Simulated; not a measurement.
**Generalised stacking fault on (110) of BePd (80 atoms): cost and accuracy of settings**

One fixed geometry of generalised stacking fault on (110) of BePd (80 atoms) is solved on a ladder of settings. A setting counts as converged where the r.m.s. difference of forces stays under 1 % of the r.m.s. force.

Method: Kohn-Sham DFT, PBE, PAW (set soft_2), plane waves.

**1. The structure**

The cell holds 80 atoms: 40 Be and 40 Pd. Its edges and angles: a = 5.626 Å, b = 7.956 Å, c = 20.002 Å, α = 90.0°, β = 83.9°, γ = 90.0°. It derives from BePd (CsCl-type). CsCl-type BePd (a = 2.813 Å), cell with z along [110], 2 x 2 x 5 periods; the third cell vector is tilted by 0.750 of [001] and lengthened by 0 Å, so the cell holds one fault; displaced by a Gaussian of 0.01 Å.

Limits known from the start: The cell is under 6 Å thick along one periodic direction, so every atom has periodic images of itself close by, which move with it. The host structure and its lattice constant were typed by rule, without a check against the phase diagram.

**2. Plane-wave single point**

The first run fixes the reference, at a cutoff of 420 eV.

The input, input.yaml:

```yaml
crystal:
  lattice:
    - [5.626, 0.0, 0.0]
    - [0.0, 7.95637, 0.0]
    - [2.10975, 0.0, 19.89091]
  atoms:
    - { symbol: Be, position: [0.62732, 0.00027, 0.99902] }
    - { symbol: Pd, position: [0.21312, 0.99952, 0.09869] }
    - { symbol: Be, position: [0.12374, 0.99772, 0.00056] }
    - { symbol: Pd, position: [0.71196, 0.99882, 0.0999] }
    - { symbol: Be, position: [0.62249, 0.50274, 0.99906] }
    - { symbol: Pd, position: [0.21198, 0.5016, 0.099] }
    - { symbol: Be, position: [0.12666, 0.4996, 0.99955] }
    - { symbol: Pd, position: [0.71254, 0.50184, 0.09976] }
    - { symbol: Be, position: [0.95846, 0.24887, 0.09917] }
    - { symbol: Pd, position: [0.17332, 0.24839, 0.19966] }
    - { symbol: Be, position: [0.46051, 0.24766, 0.10009] }
    - { symbol: Pd, position: [0.67455, 0.25202, 0.19958] }
    - { symbol: Be, position: [0.92583, 0.99955, 0.19892] }
    - { symbol: Pd, position: [0.13625, 0.00195, 0.29996] }
    - { symbol: Be, position: [0.42299, 0.99874, 0.19967] }
    - { symbol: Pd, position: [0.63737, 0.99863, 0.29885] }
    - { symbol: Be, position: [0.96287, 0.75026, 0.09987] }
    - { symbol: Pd, position: [0.17577, 0.74929, 0.19993] }
    - { symbol: Be, position: [0.46228, 0.74924, 0.0994] }
    - { symbol: Pd, position: [0.67505, 0.74921, 0.19987] }
    - { symbol: Be, position: [0.9261, 0.49986, 0.19955] }
    - { symbol: Pd, position: [0.13508, 0.50009, 0.29973] }
    - { symbol: Be, position: [0.4263, 0.4995, 0.19923] }
    - { symbol: Pd, position: [0.63542, 0.49756, 0.2991] }
    - { symbol: Be, position: [0.88789, 0.2509, 0.29945] }
    - { symbol: Pd, position: [0.10047, 0.25171, 0.39936] }
    - { symbol: Be, position: [0.38733, 0.24974, 0.30036] }
    - { symbol: Pd, position: [0.60204, 0.25026, 0.3997] }
    - { symbol: Be, position: [0.85067, 0.99953, 0.39973] }
    - { symbol: Pd, position: [0.0633, 0.99969, 0.49944] }
    - { symbol: Be, position: [0.35139, 0.9998, 0.40005] }
    - { symbol: Pd, position: [0.56076, 0.99948, 0.49976] }
    - { symbol: Be, position: [0.88625, 0.74866, 0.29972] }
    - { symbol: Pd, position: [0.10321, 0.75219, 0.39898] }
    - { symbol: Be, position: [0.39131, 0.75156, 0.29976] }
    - { symbol: Pd, position: [0.60253, 0.74824, 0.39979] }
    - { symbol: Be, position: [0.84984, 0.50156, 0.39921] }
    - { symbol: Pd, position: [0.0615, 0.49955, 0.49931] }
    - { symbol: Be, position: [0.35269, 0.49991, 0.3998] }
    - { symbol: Pd, position: [0.56143, 0.50109, 0.49894] }
    - { symbol: Be, position: [0.81359, 0.24976, 0.49933] }
    - { symbol: Pd, position: [0.02466, 0.24995, 0.59953] }
    - { symbol: Be, position: [0.30871, 0.24911, 0.50015] }
    - { symbol: Pd, position: [0.52489, 0.25142, 0.59941] }
    - { symbol: Be, position: [0.77574, 0.00021, 0.59872] }
    - { symbol: Pd, position: [0.98774, 0.99969, 0.69931] }
    - { symbol: Be, position: [0.27488, 0.00073, 0.59911] }
    - { symbol: Pd, position: [0.48743, 0.00035, 0.70007] }
    - { symbol: Be, position: [0.81335, 0.75073, 0.49963] }
    - { symbol: Pd, position: [0.02545, 0.7509, 0.59949] }
    - { symbol: Be, position: [0.31315, 0.74847, 0.50024] }
    - { symbol: Pd, position: [0.52391, 0.75183, 0.59888] }
    - { symbol: Be, position: [0.77358, 0.49939, 0.59911] }
    - { symbol: Pd, position: [0.98822, 0.49957, 0.69905] }
    - { symbol: Be, position: [0.27381, 0.50152, 0.59953] }
    - { symbol: Pd, position: [0.48953, 0.50098, 0.69956] }
    - { symbol: Be, position: [0.73864, 0.25053, 0.70023] }
    - { symbol: Pd, position: [0.95042, 0.25085, 0.7988] }
    - { symbol: Be, position: [0.23757, 0.25239, 0.69968] }
    - { symbol: Pd, position: [0.45151, 0.24951, 0.80003] }
    - { symbol: Be, position: [0.69924, 0.00168, 0.79928] }
    - { symbol: Pd, position: [0.91382, 0.00013, 0.89897] }
    - { symbol: Be, position: [0.19759, 0.99838, 0.79997] }
    - { symbol: Pd, position: [0.40853, 0.99848, 0.89981] }
    - { symbol: Be, position: [0.73899, 0.7493, 0.6999] }
    - { symbol: Pd, position: [0.95046, 0.75012, 0.79935] }
    - { symbol: Be, position: [0.23861, 0.74919, 0.69851] }
    - { symbol: Pd, position: [0.44994, 0.7481, 0.79856] }
    - { symbol: Be, position: [0.70235, 0.49942, 0.79875] }
    - { symbol: Pd, position: [0.91441, 0.49958, 0.89919] }
    - { symbol: Be, position: [0.19741, 0.49778, 0.79971] }
    - { symbol: Pd, position: [0.41118, 0.50029, 0.89926] }
    - { symbol: Be, position: [0.66074, 0.24973, 0.89988] }
    - { symbol: Pd, position: [0.87398, 0.2494, 0.99905] }
    - { symbol: Be, position: [0.16314, 0.24971, 0.89931] }
    - { symbol: Pd, position: [0.37618, 0.24969, 0.99952] }
    - { symbol: Be, position: [0.66355, 0.75024, 0.89841] }
    - { symbol: Pd, position: [0.8759, 0.75022, 0.0001] }
    - { symbol: Be, position: [0.16627, 0.75146, 0.89852] }
    - { symbol: Pd, position: [0.37408, 0.74853, 0.99856] }
kpoints:
  mp_grid: { grid: [4, 3, 1] }
hamiltonian:
  xc: pbe
scf:
  occupations: { method: methfessel_paxton, width: 0.15 }
output:
  forces: true
  stress: true
  populations: intrinsic
  dos:
    method: { smearing: { sigma: 0.1 } }
    de: 0.1
    projected: { site_lists: { Be: [Be], Pd: [Pd] } }
  eigenvalues: true
  write_density: true
  write_potential: true
  volumetric_format: npy
  elf: true
```

On the command line:

```bash
> dft run input.yaml --threads 4 --pin off --max-ram 8192MiB --backend cpu --events-out ev --progress --plain --runs-dir out
```

Numbers of over 12 decimals in the logs are rounded to 6 here.

What it wrote:

```text
Engine: dft, x86_64-unknown-linux-gnu
Pseudopotentials: kind: paw
Pseudopotential: Be, paw, valence charge 2, recommended cutoff 420 eV (normal), Be.paw
Pseudopotential: Pd, paw, valence charge 18, recommended cutoff 420 eV (normal), Pd.paw
[... 5 lines on functional and potentials left out ...]
Crystal: 80 atoms, lattice volume = 890.368 Å³
Basis set: ecut = 420 eV, 17373 PW (Γ), exchange–correlation on 80×108×270 points (8 copies of the dense FFT grid, shifted against one another)
Bands: 480, of which v1, the nominal top of the filled ones, is band 400 counted from 1 (399 counted from 0)
Symmetry: 1 space group operations
Space group: P1 (ITA 1), of the structure as read, at distance tolerance 9.6e-5 Å
k-points: 7 of 12 (time reversal used)
[... 5 lines on functional and potentials left out ...]
Initial density: superposition of atomic densities (neutral atoms: chi_scale 0, normalization atom), corrected by the library's trained network
Initial wavefunctions: pseudopotential atomic-orbital guess
Functional: x = pbe(κ = 0.804, μ = 0.219515), c = pbe(β = 0.066725)
SCF iter   1: F=—  HF=-282668.277108 eV  |F-HF|=—  |Δ(HF+E_count)|=         —  Δρ=2.92e-3  dr2=1.04e-1  ethr=1.77e-3  ⟨swp⟩=5.0  Hψ=12082  notcnv=0  defer=146
preconditioner: auto → Kerker (q_TF=auto, 2.680 Å⁻¹)  [metal: Δε(μ)=0.005 eV  Ē_g=8.071 eV  σ=0.150 eV  W_gap=0.03  n_scr=292 (ndim 8)  ℏωp=27.3 eV  f_vac=0.000  D(μ)=37.67/eV (n_scr^D=330)]
SCF iter   2: F=—  HF=-282668.274971 eV  |F-HF|=—  |Δ(HF+E_count)|=   2.14e-3  S|Δr|=    0.00e0  Δρ=1.53e-3  dr2=4.06e-2  ethr=1.30e-5  ⟨swp⟩=1.6  Hψ=4357  notcnv=0  defer=146
SCF iter   3: F=—  HF=-282668.272521 eV  |F-HF|=—  |Δ(HF+E_count)|=   2.45e-3  S|Δr|=    0.00e0  Δρ=2.80e-4  dr2=3.55e-3  ethr=5.07e-6  ⟨swp⟩=2.0  Hψ=4095  notcnv=0  defer=146
SCF iter   4: F=—  HF=-282668.272283 eV  |F-HF|=—  |Δ(HF+E_count)|=   2.38e-4  S|Δr|=    0.00e0  Δρ=1.03e-4  dr2=5.91e-4  ethr=4.43e-7  ⟨swp⟩=2.0  Hψ=3008  notcnv=0  defer=146
SCF iter   5: F=—  HF=-282668.272235 eV  |F-HF|=—  |Δ(HF+E_count)|=   4.87e-5  S|Δr|=    0.00e0  Δρ=3.76e-5  dr2=7.86e-5  ethr=7.39e-8  ⟨swp⟩=2.0  Hψ=3097  notcnv=0  defer=146
SCF iter   6: F=—  HF=-282668.272640 eV  |F-HF|=—  |Δ(HF+E_count)|=   4.05e-4  S|Δr|=    0.00e0  Δρ=1.37e-5  dr2=9.11e-6  ethr=9.82e-9  ⟨swp⟩=2.0  Hψ=3700  notcnv=0  defer=146
SCF iter   7: F=—  HF=-282668.272639 eV  |F-HF|=—  |Δ(HF+E_count)|=   5.75e-7  S|Δr|=    0.00e0  Δρ=3.94e-6  dr2=8.50e-7  ethr=1.14e-9  ⟨swp⟩=2.0  Hψ=3047  notcnv=0  defer=146
SCF iter   8: F=—  HF=-282668.272639 eV  |F-HF|=—  |Δ(HF+E_count)|=   3.09e-8  S|Δr|=    0.00e0  Δρ=2.01e-6  dr2=1.32e-7  ethr=1.06e-10  ⟨swp⟩=2.1  Hψ=4054  notcnv=0  defer=146
SCF iter   9: F=-282668.272639 eV  HF=-282668.272639 eV  |F-HF|=2.03e-8  |Δ(HF+E_count)|=   6.98e-9  S|Δr|=    0.00e0  Δρ=5.30e-7  dr2=2.09e-8  ethr=1.25e-11  ⟨swp⟩=13.6  Hψ=22931  notcnv=0
SCF 1 converged in 9 iterations: F = -282668.272639 eV  dr2 = 2.09e-8
  greatest PAW one-centre occupation: 0.999 electrons in one spin orbital (limit 2), on the Pd atom at site 1 (counted from 0), in its partial waves of l = 0
SCF converged after 9 iterations
Stability not checked: this state was not tested for a lower state beside it, because cold or Methfessel-Paxton smearing, or corrected tetrahedra, fill the levels in a way that the test cannot read (fill_not_monotonic; see scf.lower_state_search)
Free energy (F): -282668.272639 eV
Harris-Foulkes:  -282668.272639 eV  (|F-HF|=2.03e-8)
Internal energy: -282668.231018 eV  (E = F + TS)
E sigma→0 (E₀):  -282668.262234 eV
Entropy (-TS):   -0.041621 eV (-0.520 meV/atom)
Fermi energy:    16.927752 eV
Step filling:    the computed levels leave a gap of 0.0062 eV = 0.0 smearing widths at the electron count; against every level under it full and every level over it empty, smearing changes F+E_penalty+E_count by -31.517 meV and its σ→0 estimate by -21.112 meV
--- Per-component energies (eV) ---
  E_band       = -7600.015999
  E_kinetic    = 21381.104280
  E_local      = -88188.295647  (includes V_loc(G=0)·N_el)
  E_nonlocal   = 8797.720931
  E_hartree    = 36487.718632
  E_xc         = -7579.159393
  E_vxc        = -9355.663524  (∫ρ·V_xc dr)
  E_paw        = -152370.391329  (= ΣΔE_a)
  E_vpaw       = -13210.334136  (= ΣTr[D̂ρ^β])
  E_aug_tail   = 0.008998  (compensation charges beyond the density's cutoff)
  E_ewald      = -101196.937490
  E_smearing   = -0.041621  (= −TS)
  E_closure    = 0.000000  (closes the sum)
  Σ components = -282668.272639   (vs F -282668.272639, Δ=0.00e0)
--- Forces (eV/Å), atoms counted from 1 ---
  atom   1  Be    -0.63058221    -0.04368849    -1.14685563
  atom   2  Pd     0.60491625    -0.02791773     0.92676067
  atom   3  Be    -0.71489558     0.10479889    -1.48361557
  atom   4  Pd     0.49242914     0.05130283     0.57595890
  atom   5  Be    -0.52124889    -0.11504042    -1.08282107
  atom   6  Pd     0.59941643    -0.15859916     0.81407969
  atom   7  Be    -0.68036094    -0.04278882    -1.32406687
  atom   8  Pd     0.47063219    -0.17178487     0.45413255
  atom   9  Be     0.67636423     0.05103877     1.26941750
  atom  10  Pd     0.05769749     0.11235447    -0.03620502
  atom  11  Be     0.63120798     0.10550839     1.16012107
  atom  12  Pd    -0.06341472    -0.19539632    -0.00558559
  atom  13  Be     0.09539532    -0.00275407     0.07226567
  atom  14  Pd     0.04033048    -0.10578213    -0.03908595
[...]
atom  79  Be    -0.22857417    -0.07897653     0.01080914
  atom  80  Pd    -0.36295104     0.10222535    -0.46086504
  max |Σ_I F_I| component: 7.20e-6 eV/Å
--- Stress (GPa, compression-positive) ---
        4.426274       0.004816       1.783119
        0.004816       2.590092       0.016011
        1.783119       0.016011       5.594120
  P = ⅓ Tr σ = 4.2035 GPa (42.035 kbar)
--- Band table (eV; the first three rows and the last of 7) ---
  k-point 0: bands = ["-68.5264", "-68.5146", "-68.5086", "-68.5085", [... 464 levels ...], "23.0587", "23.1042", "23.1107", "23.2689", "23.2834", "23.4131", "23.5728", "23.5819", "23.6296", "23.6582", "23.7519", "23.7767"]
[...]
--- intrinsic populations: 80 sites ---
  site symbol       q [e]
     0     Be      1.0983
     1     Pd     18.9263
     2     Be      1.0888
[...]
79     Pd     18.9121
  spilling = 0.000417 (of n_electrons = 800.000000)
```

Run time: 2.7 min. Hardware: 4 threads of Intel Xeon Platinum 8259CL at 2.50GHz (Skylake/Cascade Lake), shared host; peak memory 4.9 GiB; 11 min of CPU time.

In the SCF lines HF is the Harris–Foulkes energy and dr2 the Hartree energy of the density residual, in eV; the loop may stop once dr2 is under the threshold and the program's other checks hold. Hψ counts applications of the Hamiltonian.

The program notes that it cut back its work space to fit the memory limit.

Read from the output:

```
free energy                             : -282668.2726 eV
free energy per atom                    : -3533.3534 eV/atom
SCF cycles                              : 9
pressure                                : 4.203 GPa
r.m.s. force component                  : 0.3073 eV/Å
longest force                           : 1.65 eV/Å
Fermi energy                            : 16.93 eV
levels partly filled by over 2 per cent : 32
spilling of the projection              : 0.000417
```

The r.m.s. force component of 0.31 eV/Å and the pressure of 4.2 GPa set the scale for the differences below.

**3. Support functions low**

The cell is solved in localised support functions. The level low gives here a grid of 30×48×96 points and a radius of 3.51 Å.

This step: Kohn-Sham DFT, PBE, PAW (set soft_2), localised support functions (low).

input.yaml, the sections that differ from step 2:

```yaml
scf:
  occupations: { method: methfessel_paxton, width: 0.15 }
  eigensolver: { kind: { support_functions: { accuracy: low } } }
  mixing: { beta: 0.4 }
  max_iter: 150
output:
  forces: true
  stress: true
# crystal, kpoints, hamiltonian: as in step 2
```

What it wrote:

```text
Warning: scf.eigensolver.kind.support_functions: disabling space-group detection — the functions' gradient is summed over unrotated k-points, so no spatial operation reduces the k-mesh or symmetrises the density; time reversal is kept, so that k and −k are solved as one point where they differ and the mesh holds both, and exact exchange and, on two spinor components, a DFT+U term hold to it where the run has them: [...]
settings of this run that can trade accuracy for cost: scf.eigensolver.kind.support_functions; scf.eigensolver.kind.support_functions.accuracy: low [...]
[...]
Crystal: 80 atoms, lattice volume = 890.368 Å³
Basis set: ecut = 420 eV, 17373 PW (Γ), exchange–correlation on 80×120×270 points (8 copies of the dense FFT grid, shifted against one another)
Bands: 480, of which v1, the nominal top of the filled ones, is band 400 counted from 1 (399 counted from 0)
Symmetry: 1 space group operations
k-points: 7 of 12 (time reversal used)
[...]
Eigensolver: Support functions (low, 30×48×96 points, laid for a spacing of at most 0.220337 Å, radius 3.505202 Å, 1 species' potentials softened for the grid, 2 wholly corrected for its errors in the mean over positions, 2 with the egg-box correction, energy correction by stochastic trace)
[...]
SCF iter   1: F=—  HF=-282756.767647 eV  |F-HF|=—  |Δ(HF+E_count)|=         —  Δρ=2.21e-1  dr2=5.74e2  ethr=1.00e-1
[...]
SCF iter  13: F=—  HF=-282668.275097 eV  |F-HF|=—  |Δ(HF+E_count)|=   1.14e-2  S|Δr|=    0.00e0  Δρ=7.34e-6  dr2=3.68e-7  ethr=2.16e-10  κ⁻¹=2.1e-6(r=7)
SCF iter  14: F=-282668.284573 eV  HF=-282668.284573 eV  |F-HF|=1.49e-7  |Δ(HF+E_count)|=   9.48e-3  S|Δr|=    0.00e0  Δρ=5.61e-6  dr2=2.77e-7  ethr=4.60e-11
SCF 1 converged in 14 iterations: F = -282668.400947 eV  dr2 = 2.77e-7
[...]
SCF converged after 14 iterations
[...]
Free energy (F): -282668.400947 eV
[...]
Internal energy: -282668.359422 eV  (E = F + TS)
E sigma→0 (E₀):  -282668.390566 eV
Entropy (-TS):   -0.041524 eV (-0.519 meV/atom)
Fermi energy:    16.927273 eV
[...]
Σ components = -282668.400947   (vs F -282668.400947, Δ=0.00e0)
--- Forces (eV/Å), atoms counted from 1 ---
  atom   1  Be    -0.63026928    -0.04363967    -1.14624674
  atom   2  Pd     0.60502719    -0.02898459     0.92810547
  atom   3  Be    -0.71407118     0.10463047    -1.48351139
  atom   4  Pd     0.49437617     0.05067673     0.57590188
[...]
atom  80  Pd    -0.36358332     0.10140865    -0.46029063
  max |Σ_I F_I| component: 1.84e-2 eV/Å
--- Stress (GPa, compression-positive) ---
        4.451172       0.004814       1.781487
        0.004814       2.618827       0.016625
        1.781487       0.016625       5.608946
  P = ⅓ Tr σ = 4.2263 GPa (42.263 kbar)
--- Band table (eV; the first three rows and the last of 7) ---
[...]
guard bands above this table: 63 of the run's 480 bands (output.publish_guard_bands: true publishes all)
[...]
```

Wall time 3.8 min (4 threads); peak memory 2.9 GiB; 14 min of CPU time.

The program notes that the band table was not solved further than the SCF left it and it switched symmetry off.

Keys that differ from the reference: support_functions.accuracy = "low", scf.max_iter = 150 and scf.mixing.beta = 0.4.

Forces differ from the reference by 0.62 meV/Å r.m.s., 0.20 % of their size, well within a tolerance of 1 %; the energy by -1.6 meV/atom and the pressure by +0.023 GPa.

**4. Functional RPBE**

This functional strengthens the gradient correction of exchange, which tends to weaken binding against PBE.

This step: Kohn-Sham DFT, RPBE, PAW (set soft_2), plane waves.

input.yaml, the sections that differ from step 3:

```yaml
hamiltonian:
  xc: rpbe
scf:
  occupations: { method: methfessel_paxton, width: 0.15 }
output:
  forces: true
  stress: true
  populations: intrinsic
  dos:
    method: { smearing: { sigma: 0.15 } }
    de: 0.1
    projected: { site_lists: { Be: [Be], Pd: [Pd] } }
  eigenvalues: true
# crystal, kpoints: as in step 3
```

What it wrote:

```text
[...]
Crystal: 80 atoms, lattice volume = 890.368 Å³
Basis set: ecut = 420 eV, 17373 PW (Γ), exchange–correlation on 80×108×270 points (8 copies of the dense FFT grid, shifted against one another)
Bands: 480, of which v1, the nominal top of the filled ones, is band 400 counted from 1 (399 counted from 0)
Symmetry: 1 space group operations
[...]
k-points: 7 of 12 (time reversal used)
[...]
SCF iter   1: F=—  HF=-283012.170723 eV  |F-HF|=—  |Δ(HF+E_count)|=         —  Δρ=4.50e-3  dr2=1.77e-1  ethr=1.77e-3  ⟨swp⟩=5.0  Hψ=12082  notcnv=0  defer=136
[...]
SCF iter   7: F=—  HF=-283012.158099 eV  |F-HF|=—  |Δ(HF+E_count)|=   6.81e-7  S|Δr|=    0.00e0  Δρ=5.03e-6  dr2=1.23e-6  ethr=1.21e-9  ⟨swp⟩=2.0  Hψ=3164  notcnv=0  defer=138
SCF iter   8: F=-283012.158099 eV  HF=-283012.158099 eV  |F-HF|=8.85e-8  |Δ(HF+E_count)|=   4.91e-8  S|Δr|=    0.00e0  Δρ=1.15e-6  dr2=9.27e-8  ethr=1.25e-11  ⟨swp⟩=9.6  Hψ=15663  notcnv=0
SCF 1 converged in 8 iterations: F = -283012.158099 eV  dr2 = 9.27e-8
[...]
SCF converged after 8 iterations
[...]
Free energy (F): -283012.158099 eV
[...]
Internal energy: -283012.117134 eV  (E = F + TS)
E sigma→0 (E₀):  -283012.147857 eV
Entropy (-TS):   -0.040965 eV (-0.512 meV/atom)
Fermi energy:    17.033120 eV
[...]
Σ components = -283012.158099   (vs F -283012.158099, Δ=0.00e0)
--- Forces (eV/Å), atoms counted from 1 ---
  atom   1  Be    -0.65318678    -0.04569044    -1.16820220
  atom   2  Pd     0.61297160    -0.02886762     0.94074632
  atom   3  Be    -0.73839221     0.10804827    -1.51170070
  atom   4  Pd     0.49798059     0.05242816     0.58321987
[...]
atom  80  Pd    -0.36529909     0.10667999    -0.46498194
  max |Σ_I F_I| component: 3.67e-5 eV/Å
--- Stress (GPa, compression-positive) ---
        8.243749       0.004988       1.827915
        0.004988       6.393481       0.016213
        1.827915       0.016213       9.466269
  P = ⅓ Tr σ = 8.0345 GPa (80.345 kbar)
--- Band table (eV; the first three rows and the last of 7) ---
[...]
--- intrinsic populations: 80 sites ---
  site symbol       q [e]
     0     Be      1.1006
     1     Pd     18.9239
     2     Be      1.0910
[...]
79     Pd     18.9098
  spilling = 0.000417 (of n_electrons = 800.000000)
```

The job ended after 2.4 min (4 threads; peak memory 4.9 GiB).

Forces differ from the reference by 6.7 meV/Å r.m.s., 2.2 % of their size; the pressure by +3.8 GPa.

(Part 1 of 3 ends here.)

[Logs are printed without paths, hosts, clocks, repeated set-up lines and the standing remarks that a program may print on its own settings, such as how far it seeks lower states.]

[Hosts, paths, dates, database ids (printed as entryN), source tags and the programs' standing remarks are cut or masked in the printed files.]
